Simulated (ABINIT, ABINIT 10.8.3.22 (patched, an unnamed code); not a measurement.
**RbBH4 (F-43m): G0W0 on several meshes in ABINIT**

How does the mesh move the gap of RbBH4 (F-43m)?

Program: ABINIT 10.8.3.22 (patched build). Level of theory: PBEsol and many-body steps on it, plane waves. Results are calculated unless marked as measured.

## Step 1: Starting point

It takes space group F-43m (No. 216, cubic). Conventional cell: a = 6.906 Å, b = 6.906 Å, c = 6.906 Å, α = 90.00°, β = 90.00°, γ = 90.00°. Nearest to Rb lie 12 H at 2.92 Å and 6 B at 3.45 Å. Nearest to B lie 4 H at 1.23 Å and 6 Rb at 3.45 Å. Nearest to H lie 1 B at 1.23 Å and 6 H at 2.00 to 2.88 Å and 3 Rb at 2.92 Å. Farther neighbours are not listed.

The cell and positions are those that the Materials Project relaxed with its own functionals (PBE, PBE+U or r2SCAN), kept fixed.

## Step 2: Empty states on the mesh, 2×2×2 mesh, 155 bands

This step: ABINIT 10.8.3.22 (patched build); DFT, PBEsol, plane waves, norm-conserving pseudopotentials.

The sums over transitions need many empty states on a uniform mesh; this step solves for them.

The input, run.abi:

```
acell 3*1.0 Angstrom
rprim 
  -0.000000000000 3.453240220000 3.453240220000
  3.453240220000 -0.000000000000 3.453240220000
  3.453240220000 3.453240220000 -0.000000000000
ntypat 3
znucl 37 5 1
natom 6
typat 1 2 3 3 3 3
xred 
  0.000000000000 0.000000000000 0.000000000000
  0.500000000000 0.500000000000 0.500000000000
  0.602415200000 0.602415200000 0.602415200000
  0.192754400000 0.602415200000 0.602415200000
  0.602415200000 0.602415200000 0.192754400000
  0.602415200000 0.192754400000 0.602415200000
pp_dirpath "pseudos"
pseudos "Rb.upf, B.upf, H.upf"
ecut 34
ngkpt 2 2 2
nshiftk 1
shiftk 0 0 0
kptopt 1
chksymbreak 0
iscf -2
irdden 1
istwfk *1
nband 155
nbdbuf 14
tolwfr 1e-09
nstep 60
prtvol 0
indata_prefix "in"
outdata_prefix "out"
tmpdata_prefix "tmp"
```

Command:

```bash
abinit run.abi > log
```

Numbers of over 12 decimals in the logs are rounded to 6 here.

What it wrote:

```text
.Version 10.8.3.22 of ABINIT. v10.8.2 released Aug 2026.

 Symmetries : space group F-4 3 m (#216); Bravais cF (face-center cubic)
[... echo of the input left out ...]
== DATASET  1 ==================================================================
-   mpi_nproc: 1, omp_nthreads: -1 (-1 if OMP is not activated)

--- !DatasetInfo
iteration_state: {dtset: 1, }
dimensions: {natom: 6, nkpt: 3, mband: 155, nsppol: 1, nspinor: 1, nspden: 1, mpw: 5290, }
cutoff_energies: {ecut:  34.0, pawecutdg:  -1.0, }
[...]
2.60543    2.60543    2.60543    2.63173    2.63173    2.66715    2.72237    2.74942
   2.74942    2.74942    2.78627    2.78627    2.78628    2.86536    2.88851    2.89042
   2.89142    2.89252    2.89649
 prteigrs : prtvol=0 or 1, do not print more k-points.

== END DATASET(S) ==============================================================
================================================================================

 -outvars: echo values of variables after computation  --------
            nband         155
             nkpt           3
          spgroup         216
 [... the other variables as echoed above ...]

 Calculation completed.
```

Elapsed: 89 s, on 1 MPI rank of Arm Neoverse V1, shared host; peak memory 0.12 GiB.

This step gave:

| Quantity | Value |
| --- | --- |
| gap | 5.909 eV |
| k of the valence top | 0, 0, 0 |
| k of the conduction bottom | 0.5, 0.5, 0 |
| least direct gap | 6.018 eV |
| k points computed | 3 |
| lowest point of the top converged band, above the valence top | 74.3886 eV |

On this mesh the gap is 5.909 eV.

The density comes from a self-consistent run that is not shown.

## Step 3: Screening, 2×2×2 mesh, 62 bands, screening to 114.3 eV

The RPA dielectric matrix is built and inverted for each q.

This step: RPA screening on PBEsol, plane waves, norm-conserving pseudopotentials.

run.abi, as its differences from that of step 2:

```diff
@@ -24,10 +24,11 @@
 chksymbreak 0
-iscf -2
-irdden 1
 istwfk *1
-nband 155
-nbdbuf 14
-tolwfr 1e-09
-nstep 60
-prtvol 0
+occopt 1
+irdwfk 1
+optdriver 3
+nband 62
+ecuteps 4.2
+inclvkb 2
+awtr 1
+symchi 1
 indata_prefix "in"
```

Command:

```bash
abinit run.abi > log
```

What it wrote:

```text
.Version 10.8.3.22 of ABINIT. v10.8.2 released Aug 2026.

 Symmetries : space group F-4 3 m (#216); Bravais cF (face-center cubic)
[... echo of the input left out ...]
== DATASET  1 ==================================================================
-   mpi_nproc: 1, omp_nthreads: -1 (-1 if OMP is not activated)

--- !DatasetInfo
iteration_state: {dtset: 1, }
dimensions: {natom: 6, nkpt: 3, mband: 62, nsppol: 1, nspinor: 1, nspden: 1, mpw: 5290, }
cutoff_energies: {ecut:  34.0, pawecutdg:  -1.0, }
electrons: {nelect:   1.60000000E+01, charge:   0.00000000E+00, occopt:   1.00000000E+00, tsmear:   1.00000000E-02, }

 SCREENING: Calculation of the susceptibility and dielectric matrices

 Based on a program developped by R.W. Godby, V. Olevano, G. Onida, and L. Reining.
 Incorporated in ABINIT by V. Olevano, G.-M. Rignanese, and M. Torrent.
.Using double precision arithmetic ; gwpc =  8

[... cell and pseudopotentials left out ...]
--------------------------------------------------------------------------------

 ==== K-mesh for the wavefunctions ====
 Number of points in the irreducible wedge :     3
[... list of points left out ...]
 Together with 24 symmetry operations and time-reversal symmetry
 yields     8 points in the full Brillouin Zone.

 ==== Q-mesh for the screening function ====
 Number of points in the irreducible wedge :     3
[... list of points left out ...]
 Together with 24 symmetry operations and time-reversal symmetry
 yields     8 points in the full Brillouin Zone.

 setmesh: FFT mesh size selected  =    36x   36x   36
          total number of points  =        46656

 vcoul_init : cutoff-mode = AUXILIARY_FUNCTION
 q-points for optical limit:   1
     1)      0.000010    0.000020    0.000030

- screening: taking advantage of time-reversal symmetry
- Maximum band index for partially occupied states nbvw = 8
- Remaining bands to be divided among processors   nbcw = 54
- Number of bands treated by each node ~54

 Number of electrons calculated from density =   16.0000; Expected =   16.0000
 average of density, n =  0.028788
 r_s =    2.0241
 omega_plasma =   16.3667 [eV]

 calculating chi0 at frequencies [eV] :
  1    0.000000E+00    0.000000E+00
  2    0.000000E+00    1.636674E+01

--------------------------------------------------------------------------------
  q-point number  1        q = ( 0.000000, 0.000000, 0.000000) [r.l.u.]
--------------------------------------------------------------------------------
[... chi0 elements left out ...]
 For q-point:  0.000010 0.000020 0.000030
  dielectric constant =   2.3298
  dielectric constant without local fields =   2.6839

  Average fulfillment of the sum rule on Im[epsilon] for q-point    1 :     68.38  [%]
[... wings left out ...]
  q-point number  2        q = ( 0.500000, 0.000000, 0.000000) [r.l.u.]
--------------------------------------------------------------------------------
[... chi0 elements left out ...]
  Average fulfillment of the sum rule on Im[epsilon] for q-point    2 :     77.72  [%]

 [... 1 further q-points ...]
```

The job ended after 8.6 s (1 MPI rank; peak memory 0.25 GiB).

This step gave:

```
ε∞ with local fields, on this mesh, along the program's q direction : 2.330
the same without local fields                                       : 2.684
plasma frequency                                                    : 16.37 eV
plane waves in the screening matrix                                 : 259
```

Local fields lower ε∞ by 13 %. On a Γ-centred mesh this coarse the value itself is usually too large, while a short band sum pulls it down.

## Step 4: 2×2×2

The self-energy is evaluated for the states that the input lists, and the levels follow from it, in one-shot runs by the linearised quasiparticle equation.

This step: G0W0 on PBEsol, plane waves, norm-conserving pseudopotentials.

run.abi, as its differences from that of step 3:

```diff
@@ -27,8 +27,17 @@
 irdwfk 1
-optdriver 3
+optdriver 4
 nband 62
+gwcalctyp 0
+ecutsigx 34
+symsigma 1
+nkptgw 2
+kptgw 
+  0.0000000000 0.0000000000 0.0000000000
+  0.5000000000 0.5000000000 0.0000000000
+bdgw 
+  6 12
+  7 10
 ecuteps 4.2
-inclvkb 2
-awtr 1
-symchi 1
+irdscr 1
+ppmodel 1
 indata_prefix "in"
```

Command:

```bash
abinit run.abi > log
```

What it wrote:

```text
.Version 10.8.3.22 of ABINIT. v10.8.2 released Aug 2026.

 Symmetries : space group F-4 3 m (#216); Bravais cF (face-center cubic)
[... echo of the input left out ...]
== DATASET  1 ==================================================================
-   mpi_nproc: 1, omp_nthreads: -1 (-1 if OMP is not activated)

--- !DatasetInfo
iteration_state: {dtset: 1, }
dimensions: {natom: 6, nkpt: 3, mband: 62, nsppol: 1, nspinor: 1, nspden: 1, mpw: 5290, }
cutoff_energies: {ecut:  34.0, pawecutdg:  -1.0, }
electrons: {nelect:   1.60000000E+01, charge:   0.00000000E+00, occopt:   1.00000000E+00, tsmear:   1.00000000E-02, }

 SIGMA: Calculation of the GW corrections

 Based on a program developped by R.W. Godby, V. Olevano, G. Onida, and L. Reining.
 Incorporated in ABINIT by V. Olevano, G.-M. Rignanese, and M. Torrent.
.Using double precision arithmetic ; gwpc =  8

[... cell and pseudopotentials left out ...]
--------------------------------------------------------------------------------

 ==== K-mesh for the wavefunctions ====
 Number of points in the irreducible wedge :     3
[... list of points left out ...]
 Together with 24 symmetry operations and time-reversal symmetry
 yields     8 points in the full Brillouin Zone.

 ==== Q-mesh for screening function ====
 Number of points in the irreducible wedge :     3
[... list of points left out ...]
 Together with 24 symmetry operations and time-reversal symmetry
 yields     8 points in the full Brillouin Zone.

 vcoul_init : cutoff-mode = AUXILIARY_FUNCTION
 q-points for optical limit:   1
     1)      0.000010    0.000020    0.000030
 setmesh: FFT mesh size selected  =    50x   50x   50
          total number of points  =       125000

 Number of electrons calculated from density =   16.0000; Expected =   16.0000
 average of density, n =  0.028788
 r_s =    2.0241
 omega_plasma =   16.3667 [eV]

 === KS Band Gaps ===
  >>>> For spin  1
   Minimum direct gap =   6.0181 [eV], located at k-point      :   0.5000  0.5000  0.0000
   Fundamental gap    =   5.9086 [eV], Top of valence bands at :   0.0000  0.0000  0.0000
                                       Bottom of conduction at :   0.5000  0.5000  0.0000
 SIGMA fundamental parameters:
 PLASMON POLE MODEL  1
 number of plane-waves for SigmaX                 5209
 number of plane-waves for SigmaC and W            259
 number of plane-waves for wavefunctions          5209
 number of bands                                    62
 number of independent spin polarizations            1
 number of spinorial components                      1
 number of k-points in IBZ                           3
 number of q-points in IBZ                           3
 number of symmetry operations                      24
 number of k-points in BZ                            8
 number of q-points in BZ                            8
 number of frequencies for dSigma/dE                 9
 frequency step for dSigma/dE [eV]                0.25
 number of omega for Sigma on real axis              0
 max omega for Sigma on real axis  [eV]           0.00
 zcut for avoiding poles [eV]                     0.10

 EPSILON^-1 parameters (SCR file):
 dimension of the eps^-1 matrix on file            259
 dimension of the eps^-1 matrix used               259
 number of plane-waves for wavefunctions          5209
 number of bands                                    62
 number of q-points in IBZ                           3
 number of frequencies                               2
 number of real frequencies                          1
 number of imag frequencies                          1

 matrix elements of self-energy operator (all in [eV])

 Perturbative Calculation

--- !SelfEnergy_ee
iteration_state: {dtset: 1, }
kpoint     : [   0.000,    0.000,    0.000, ]
spin       : 1
KS_gap     :    6.167
QP_gap     :    8.940
Delta_QP_KS:    2.773
data: !SigmaeeData |
     Band     E0 <VxcDFT>   SigX SigC(E0)      Z dSigC/dE  Sig(E)    E-E0       E
        6  -2.776 -12.269 -16.117   2.136   0.821  -0.217 -13.675  -1.406  -4.182
        7  -2.776 -12.269 -16.117   2.136   0.821  -0.217 -13.675  -1.406  -4.182
        8  -2.776 -12.269 -16.117   2.136   0.821  -0.217 -13.675  -1.406  -4.182
        9   3.392  -7.687  -3.475  -2.630   0.864  -0.158  -6.321   1.367   4.758
       10   4.738  -7.771  -3.324  -2.536   0.871  -0.148  -6.106   1.664   6.403
       11   4.738  -7.771  -3.324  -2.536   0.871  -0.148  -6.106   1.664   6.403
       12   4.738  -7.771  -3.324  -2.536   0.871  -0.148  -6.106   1.664   6.403

--- !SelfEnergy_ee
iteration_state: {dtset: 1, }
kpoint     : [   0.500,    0.500,    0.000, ]
spin       : 1
KS_gap     :    6.018
QP_gap     :    8.727
Delta_QP_KS:    2.709
data: !SigmaeeData |
     Band     E0 <VxcDFT>   SigX SigC(E0)      Z dSigC/dE  Sig(E)    E-E0       E
        7  -2.885 -12.215 -16.036   2.110   0.822  -0.216 -13.622  -1.407  -4.293
        8  -2.885 -12.215 -16.036   2.110   0.822  -0.216 -13.622  -1.407  -4.293
        9   3.133  -6.780  -2.852  -2.441   0.875  -0.142  -5.478   1.302   4.435
       10   5.481  -7.575  -3.010  -2.796   0.868  -0.153  -6.041   1.535   7.015

== END DATASET(S) ==============================================================
================================================================================

 -outvars: echo values of variables after computation  --------
           etotal      0.0000000000E+00
            nband          62
             nkpt           3
          spgroup         216
 [... the other variables as echoed above ...]

 Calculation completed.
```

It took 11 s on 1 MPI rank; peak memory 0.24 GiB.

This step gave:

- G0W0 gap on the points computed: 8.617 eV
- starting gap on the mesh: 5.909 eV
- k of the valence top: 0, 0, 0
- k of the conduction bottom: 0.5, 0.5, 0
- Z at the valence top: 0.821
- Z at the conduction bottom: 0.875
- least direct G0W0 gap on the computed points: 8.728 eV

The gap on the mesh goes from 5.91 eV to 8.62 eV, a correction of +2.71 eV.

## Step 5: Empty states on the mesh, 4×4×4 mesh, 68 bands

This step: DFT, PBEsol, plane waves, norm-conserving pseudopotentials.

run.abi, as its differences from that of step 4:

```diff
@@ -19,3 +19,3 @@
 ecut 34
-ngkpt 2 2 2
+ngkpt 4 4 4
 nshiftk 1
@@ -24,20 +24,10 @@
 chksymbreak 0
+iscf -2
+irdden 1
 istwfk *1
-occopt 1
-irdwfk 1
-optdriver 4
-nband 62
-gwcalctyp 0
-ecutsigx 34
-symsigma 1
-nkptgw 2
-kptgw 
-  0.0000000000 0.0000000000 0.0000000000
-  0.5000000000 0.5000000000 0.0000000000
-bdgw 
-  6 12
-  7 10
-ecuteps 4.2
-irdscr 1
-ppmodel 1
+nband 68
+nbdbuf 6
+tolwfr 1e-09
+nstep 60
+prtvol 0
 indata_prefix "in"
```

Command:

```bash
abinit run.abi > log
```

What it wrote:

```text
.Version 10.8.3.22 of ABINIT. v10.8.2 released Aug 2026.

 Symmetries : space group F-4 3 m (#216); Bravais cF (face-center cubic)
[... echo of the input left out ...]
== DATASET  1 ==================================================================
-   mpi_nproc: 1, omp_nthreads: -1 (-1 if OMP is not activated)

--- !DatasetInfo
iteration_state: {dtset: 1, }
dimensions: {natom: 6, nkpt: 8, mband: 68, nsppol: 1, nspinor: 1, nspden: 1, mpw: 5297, }
cutoff_energies: {ecut:  34.0, pawecutdg:  -1.0, }
[...]
1.13161    1.13161    1.13244    1.13244    1.13244    1.18506    1.18506    1.18506
   1.20892    1.20892    1.26405    1.38203    1.38203    1.41448    1.41448    1.41448
   1.58533    1.61879    1.62134    1.62437
 prteigrs : prtvol=0 or 1, do not print more k-points.

== END DATASET(S) ==============================================================
================================================================================

 -outvars: echo values of variables after computation  --------
            nband          68
             nkpt           8
          spgroup         216
 [... the other variables as echoed above ...]

 Calculation completed.
```

The job ended after 75 s (1 MPI rank; peak memory 0.11 GiB).

This step gave:

```yaml
gap: 5.909 eV
k_of_the_valence_top: 0, 0, 0
k_of_the_conduction_bottom: 0.5, 0.5, 0
least_direct_gap: 6.018 eV
k_points_computed: 8
lowest_point_of_the_top_converged_band_above_the_valence_top: 41.27 eV
```

On this mesh the gap is 5.909 eV.

## Step 6: Screening, 4×4×4 mesh, 62 bands, screening to 114.3 eV

This step: RPA screening on PBEsol, plane waves, norm-conserving pseudopotentials.

run.abi, as its differences from that of step 5:

```diff
@@ -24,10 +24,11 @@
 chksymbreak 0
-iscf -2
-irdden 1
 istwfk *1
-nband 68
-nbdbuf 6
-tolwfr 1e-09
-nstep 60
-prtvol 0
+occopt 1
+irdwfk 1
+optdriver 3
+nband 62
+ecuteps 4.2
+inclvkb 2
+awtr 1
+symchi 1
 indata_prefix "in"
```

Command:

```bash
abinit run.abi > log
```

What it wrote:

```text
.Version 10.8.3.22 of ABINIT. v10.8.2 released Aug 2026.

 Symmetries : space group F-4 3 m (#216); Bravais cF (face-center cubic)
[... echo of the input left out ...]
== DATASET  1 ==================================================================
-   mpi_nproc: 1, omp_nthreads: -1 (-1 if OMP is not activated)

--- !DatasetInfo
iteration_state: {dtset: 1, }
dimensions: {natom: 6, nkpt: 8, mband: 62, nsppol: 1, nspinor: 1, nspden: 1, mpw: 5297, }
cutoff_energies: {ecut:  34.0, pawecutdg:  -1.0, }
electrons: {nelect:   1.60000000E+01, charge:   0.00000000E+00, occopt:   1.00000000E+00, tsmear:   1.00000000E-02, }

 SCREENING: Calculation of the susceptibility and dielectric matrices

 Based on a program developped by R.W. Godby, V. Olevano, G. Onida, and L. Reining.
 Incorporated in ABINIT by V. Olevano, G.-M. Rignanese, and M. Torrent.
.Using double precision arithmetic ; gwpc =  8

[... cell and pseudopotentials left out ...]
--------------------------------------------------------------------------------

 ==== K-mesh for the wavefunctions ====
 Number of points in the irreducible wedge :     8
[... list of points left out ...]
 Together with 24 symmetry operations and time-reversal symmetry
 yields    64 points in the full Brillouin Zone.

 ==== Q-mesh for the screening function ====
 Number of points in the irreducible wedge :     8
[... list of points left out ...]
 Together with 24 symmetry operations and time-reversal symmetry
 yields    64 points in the full Brillouin Zone.

 setmesh: FFT mesh size selected  =    36x   36x   36
          total number of points  =        46656

 vcoul_init : cutoff-mode = AUXILIARY_FUNCTION
 q-points for optical limit:   1
     1)      0.000010    0.000020    0.000030

- screening: taking advantage of time-reversal symmetry
- Maximum band index for partially occupied states nbvw = 8
- Remaining bands to be divided among processors   nbcw = 54
- Number of bands treated by each node ~54

 Number of electrons calculated from density =   16.0000; Expected =   16.0000
 average of density, n =  0.028788
 r_s =    2.0241
 omega_plasma =   16.3667 [eV]

 calculating chi0 at frequencies [eV] :
  1    0.000000E+00    0.000000E+00
  2    0.000000E+00    1.636674E+01

--------------------------------------------------------------------------------
  q-point number  1        q = ( 0.000000, 0.000000, 0.000000) [r.l.u.]
--------------------------------------------------------------------------------
[... chi0 elements left out ...]
 For q-point:  0.000010 0.000020 0.000030
  dielectric constant =   2.2062
  dielectric constant without local fields =   2.5478

  Average fulfillment of the sum rule on Im[epsilon] for q-point    1 :     68.29  [%]
[... wings left out ...]
  q-point number  2        q = ( 0.250000, 0.000000, 0.000000) [r.l.u.]
--------------------------------------------------------------------------------
[... chi0 elements left out ...]
  Average fulfillment of the sum rule on Im[epsilon] for q-point    2 :     83.89  [%]

 [... 6 further q-points ...]
```

Run time: 67 s. Hardware: 1 MPI rank; peak memory 0.5 GiB.

This step gave:

- ε∞ with local fields, on this mesh, along the program's q direction: 2.206
- the same without local fields: 2.548
- plasma frequency: 16.37 eV
- plane waves in the screening matrix: 259

(Continued in part 2 of 2.)

[Paths, hosts, dates, memory and timing lines, banners, echoed tables and standing remarks are left out of the program output.]

[Logs are printed without paths, hosts, clocks, repeated set-up lines and the standing remarks that a program may print on its own settings, such as how far it seeks lower states.]

[Runs of the session that timed out or met a known fault of the program may be left out.]

[Hosts, paths, dates, database ids (printed as entryN), source tags and the programs' standing remarks are cut or masked in the printed files.]

[G0W0 gaps are taken among the corrected bands and points alone; a level outside them can change the order at an edge.]

[Where the unnamed code stands beside ABINIT at settings called matched, ABINIT's density can come from a denser mesh and the files from another edition; pairs whose starting gaps differed by over 0.03 eV were left out, so agreement reads better than it is.]
